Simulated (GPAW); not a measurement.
# Nb on a Mo site in Si2Mo: the Nb L₃ absorption edge, part 2 of 2

What would an atomic-resolution core-loss or X-ray measurement see at and around this defect? System: Nb on a Mo site in Si2Mo.

GPAW 26.7.0; X-ray absorption from dipole matrix elements to empty bands, plane-wave PAW PBE.

So far. Step 7 (Spectrum with XCH, Si atom 9): Main maxima below 24 eV (height): 2.1 eV (1.41), 3.8 eV (1.72) and 19.1 eV (0.77). A K edge sees empty p states on the absorber. Step 7 (Spectrum with XCH, Si atom 9): The total-energy difference is 1836.23 eV. The tabulated edge of the element is 1839 eV. The functional leaves an error of a few eV in such absolute values.

The database entry behind the starting cell is an old determination (1927), so it need not match the best structure at ambient conditions.

## 8. Spectrum with XCH, Si atom 11

The absorber has 1 Si at 2.58 Å, 4 Mo at 2.61 Å, 1 Si at 2.64 Å, 1 Nb at 2.64 Å, 3 Si at 2.64 Å and 4 Si at 3.19 Å (14-fold; 2.6 Å from the defect atom).

xas.py

```python
import numpy as np
from ase import Atoms
from ase.parallel import parprint, paropen
from gpaw import GPAW, PW, FermiDirac, Mixer, MixerDif, setup_paths
from gpaw.test import gen
setup_paths.insert(0, '.')
gen('Si', name='fch1s', xcname='PBE', corehole=(1, 0, 1), write_xml=True)
from gpaw.mpi import world
world.barrier()

atoms = Atoms('NbMo4Si10',
    cell=[[1.6, 4.8, -3.9305],
     [4.8, -1.6, -3.9305],
     [-1.6, -4.8, -3.9305]],
    scaled_positions=[[0.9989065, 0.0000485, 0.9986123],
     [0.19892, 0.3997723, 0.3988757],
     [0.5986419, 0.2006481, 0.1981345],
     [0.3988458, 0.7998891, 0.7987978],
     [0.7989763, 0.600092, 0.5985078],
     [0.3344371, 0.0007849, 0.3339351],
     [0.5306152, 0.4019548, 0.7325176],
     [0.933185, 0.2022623, 0.5306971],
     [0.7332494, 0.7976121, 0.135058],
     [0.1347035, 0.597972, 0.9328229],
     [0.6636164, 0.9998594, 0.6630839],
     [0.8623466, 0.4027733, 0.0640563],
     [0.2658216, 0.2005395, 0.8634886],
     [0.0644882, 0.7996805, 0.4661988],
     [0.4665723, 0.5981497, 0.2651273]],
    magmoms=[0.5, 0.0, 0.0, 0.0, 0.0, 0.0, 0.0, 0.0, 0.0, 0.0, 0.0, 0.0, 0.0, 0.0, 0.0],
    pbc=True)
atoms.calc = calc = GPAW(legacy_gpaw=True, mode=PW(400, force_complex_dtype=True), xc='PBE', setups={10: 'fch1s'},
    kpts={'size': (3, 3, 3), 'gamma': True}, occupations=FermiDirac(0.1),
    charge=-1, mixer=MixerDif(0.05, 8, 50), maxiter=150,
    convergence={'density': 0.0001, 'eigenstates': 1e-6}, txt='scf.txt')
energy = atoms.get_potential_energy() + calc.get_reference_energy()
ef = calc.get_fermi_level()
out = dict(energy=energy, fermi=ef, forces=atoms.get_forces().tolist(), magmoms=atoms.get_magnetic_moments().tolist())
parprint(f'all-electron energy {energy:.4f} eV, Fermi level {ef:.4f} eV')
ev = np.array([[calc.get_eigenvalues(k, s) for k in range(len(calc.get_ibz_k_points()))] for s in range(calc.get_number_of_spins())])
out['homo'], out['lumo'], out['counts'] = ev[ev < ef].max(), ev[ev > ef].min(), sorted(set((ev < ef).sum((0, 2)).tolist()))
out['filled'] = (ev[:, 0] < ef).sum(1).tolist()

from ase.units import Ha
from gpaw.xas import dipole_matrix_elements
nb = int(calc.get_number_of_electrons() / 2) + 121
top, nb = nb, nb + 8 + nb // 12
nscf = calc.fixed_density(kpts={'size': (4, 4, 4), 'gamma': True}, nbands=nb,
    convergence={'bands': top, 'eigenstates': 5e-3}, maxiter=60, txt='nscf.txt')
cell = atoms.cell.array
ops = [cell.T @ U.T @ np.linalg.inv(cell.T) for U in nscf.wfs.kd.symmetry.op_scc]
E = np.arange(-6, 28, 0.1)
fwhm = np.interp(E, [4, 25], [0.9, 3.5])
Y, X, zero, highest = 0, 0, 1e9, 1e9
for spin in range(nscf.get_number_of_spins()):
    wfs = nscf.wfs
    mine = wfs.bd.get_slice()  # this rank's bands
    A = dipole_matrix_elements(wfs.setups[10])
    eps = np.zeros((wfs.kd.nibzkpts, nb))
    d = np.zeros((3, A.shape[1], wfs.kd.nibzkpts, nb), complex)
    for kpt in wfs.kpt_u:
        if kpt.s == spin and 10 in kpt.P_ani:
            eps[kpt.k, mine] = kpt.eps_n * Ha
            d[:, :, kpt.k, mine] = (kpt.weight * wfs.nspins / 2) ** 0.5 * np.inner(A, kpt.P_ani[10])
    world.sum(eps)
    world.sum(d)
    T = np.einsum('amkn,bmkn->abkn', d, d.conj()).real
    T = sum(np.einsum('ai,ijkn,bj->abkn', R, T, R) for R in ops) / len(ops)
    empty = eps > ef
    zero, highest = min(zero, eps[empty].min()), min(highest, eps[:, top - 1].min())
    lines = [(eps, T, empty)] if spin == 0 else lines + [(eps, T, empty)]
for eps, T, empty in lines:
    f = np.einsum('aakn->akn', T).reshape(3, -1)
    x = eps.ravel() - zero
    w = np.interp(x, E, fwhm) / 2.35482
    g = np.exp(-0.5 * ((E[:, None] - x) / w) ** 2) / (w * (2 * np.pi) ** 0.5)
    Y = Y + (f * empty.ravel()) @ g.T
    X = X + (f * ~empty.ravel()) @ g.T
out.update(E=E.round(2).tolist(), xas=Y.tolist(), xes=X.tolist(), zero=zero, valid=highest - zero, nk=len(eps), nb=nb)
for i in range(0, len(E), 10):
    parprint(f'{E[i]:7.2f}', *(f'{v:10.3e}' for v in Y[:, i]))
import json
with paropen('out.json', 'w') as f:
    json.dump(out, f)
```

The run is started by

```
> OMP_NUM_THREADS=1 mpirun -n 4 gpaw python xas.py
```

Run time: 6.6 min. Hardware: 4 MPI ranks of Arm Neoverse V1, shared host; peak memory 0.79 GiB.

The Si K spectrum, Si atom 11, excited-electron core hole (neutral cell) (energy from the lowest empty level; intensity scaled to a mean of 1 over the first 20 eV):

```csv
E (eV),isotropic,ε ∥ x,ε ∥ z
-2.00,0.00,0.00,0.00
-1.25,0.00,0.00,0.00
-0.50,0.03,0.03,0.03
0.25,0.47,0.55,0.29
1.00,0.92,1.14,0.47
1.75,1.34,1.62,0.80
2.50,1.41,1.55,1.13
3.25,1.64,1.66,1.58
4.00,1.73,1.64,1.89
4.75,1.50,1.37,1.76
5.50,1.48,1.42,1.62
6.25,1.43,1.37,1.54
7.00,1.29,1.13,1.61
7.75,1.17,0.98,1.53
8.50,1.15,1.06,1.35
9.25,1.07,1.06,1.07
10.00,0.96,1.01,0.86
10.75,0.87,0.92,0.76
11.50,0.80,0.81,0.78
12.25,0.77,0.76,0.80
13.00,0.74,0.73,0.76
13.75,0.69,0.67,0.72
14.50,0.62,0.59,0.67
15.25,0.57,0.56,0.60
16.00,0.59,0.56,0.64
16.75,0.64,0.58,0.77
17.50,0.71,0.63,0.86
18.25,0.74,0.70,0.84
19.00,0.75,0.76,0.75
19.75,0.75,0.79,0.67
20.50,0.74,0.81,0.62
21.25,0.73,0.80,0.59
22.00,0.71,0.78,0.55
22.75,0.66,0.74,0.51
23.50,0.62,0.70,0.47
24.25,0.60,0.68,0.46
25.00,0.62,0.69,0.47
25.75,0.66,0.73,0.52
26.50,0.71,0.77,0.60
```

Main maxima below 24 eV (height): 3.7 eV (1.78) and 19.1 eV (0.75). 

The total-energy difference is 1836.28 eV.

## 9. Site by site

```csv
atom,surroundings,onset shift (eV),energy of the highest intensity below 24 eV
9,"1 Mo at 2.60 Å, 2 Si at 2.60 Å, 1 Mo at 2.61 Å, 1 Si at 2.61 Å, 1 Mo at 2.62 Å, 1 Si at 2.62 Å, 1 Nb at 2.62 Å, 1 Mo at 2.63 Å, 1 Si at 2.64 Å and 4 Si at 3.17 to 3.22 Å (14-fold; 2.6 Å from the defect atom)",+0.00,3.8
11,"1 Si at 2.58 Å, 4 Mo at 2.61 Å, 1 Si at 2.64 Å, 1 Nb at 2.64 Å, 3 Si at 2.64 Å and 4 Si at 3.19 Å (14-fold; 2.6 Å from the defect atom)",+0.04,3.7
```

On one energy scale, from the first site's zero:

```csv
E (eV),atom 9,atom 11
-2.0,0.00,0.00
-1.0,0.00,0.00
0.0,0.24,0.23
1.0,0.88,0.90
2.0,1.41,1.40
3.0,1.46,1.49
4.0,1.70,1.74
5.0,1.51,1.49
6.0,1.48,1.46
7.0,1.36,1.30
8.0,1.12,1.16
9.0,1.07,1.11
10.0,0.96,0.97
11.0,0.86,0.85
12.0,0.78,0.78
13.0,0.74,0.74
14.0,0.67,0.67
15.0,0.59,0.58
16.0,0.59,0.58
17.0,0.68,0.66
18.0,0.75,0.73
19.0,0.77,0.75
20.0,0.76,0.75
21.0,0.74,0.74
22.0,0.70,0.71
23.0,0.65,0.65
24.0,0.61,0.61
25.0,0.61,0.62
26.0,0.67,0.68
```

## 10. Outcome

| Quantity | Value |
| --- | --- |
| absorber and edge | Nb L₃, atom 1 of the ground-state input (counted from 1) |
| surroundings | 8 Si at 2.62 Å, 2 Si at 2.64 Å and 4 Mo at 3.20 Å (14-fold; the defect atom itself) |
| highest intensity below 24 eV | 2.2 eV above the zero, height 2.72 |

**Reading.** The Nb L₃ edge of atom 1, with 8 Si at 2.62 Å, 2 Si at 2.64 Å and 4 Mo at 3.20 Å (14-fold; the defect atom itself), has its highest intensity of the first 24 eV at 2.2 eV above the zero, 2.7 times the mean level of the first 20 eV (Gaussian full width 1.66 eV up to 4 eV, rising linearly to 3.5 eV at 25 eV). The Si K spectra of the 2 sites differ in shape by up to 3 % r.m.s. after the best shift, and their zeros spread over 0.04 eV. At the Nb L₃ edge of atom 1 polarisation matters most near 4.4 eV, where the curves differ by 0.3 on this scale. The hole lies in one spin channel, while the script sums the empty states of both and takes the lower zero; where the two channels are split, this blurs and shifts the curve. Only the L₃ part is meant: spin–orbit coupling of the core level isn't computed and the L₂ copy isn't added. The script folds with a Gaussian, whereas the core hole's own line is a Lorentzian, so the onset is too steep and the first peak too high. The starting moments shrank to 0.00 μB or less, so this is hardly a magnetic state. In so small a cell the defects form an ordered array, and no site is far from one. The holes are only 6.4 Å apart, so the shape is probably not converged with cell size; no larger cell was run here. The mesh is coarse (0.31 Å⁻¹ between points), so small maxima may be mesh ripples. Lifetime broadening is put in by hand, and intensities beyond about 20 eV depend on it and on the partial waves; weight that the partial waves miss at high energy is lost.

[Logs are printed without paths, hosts, clocks, repeated set-up lines and the standing remarks that a program may print on its own settings, such as how far it seeks lower states.]

[Hosts, paths, dates, database ids (printed as entryN), source tags and the programs' standing remarks are cut or masked in the printed files.]

[Lists of maxima count a maximum above −3 eV only where it reaches 4 % of the highest in the window and stands out from its surroundings by 2 % of it (1.5 % where it reaches 55 %); shoulders and weaker maxima are passed over, and of the rest the first, up to two pre-edge ones and the few strongest are named.]
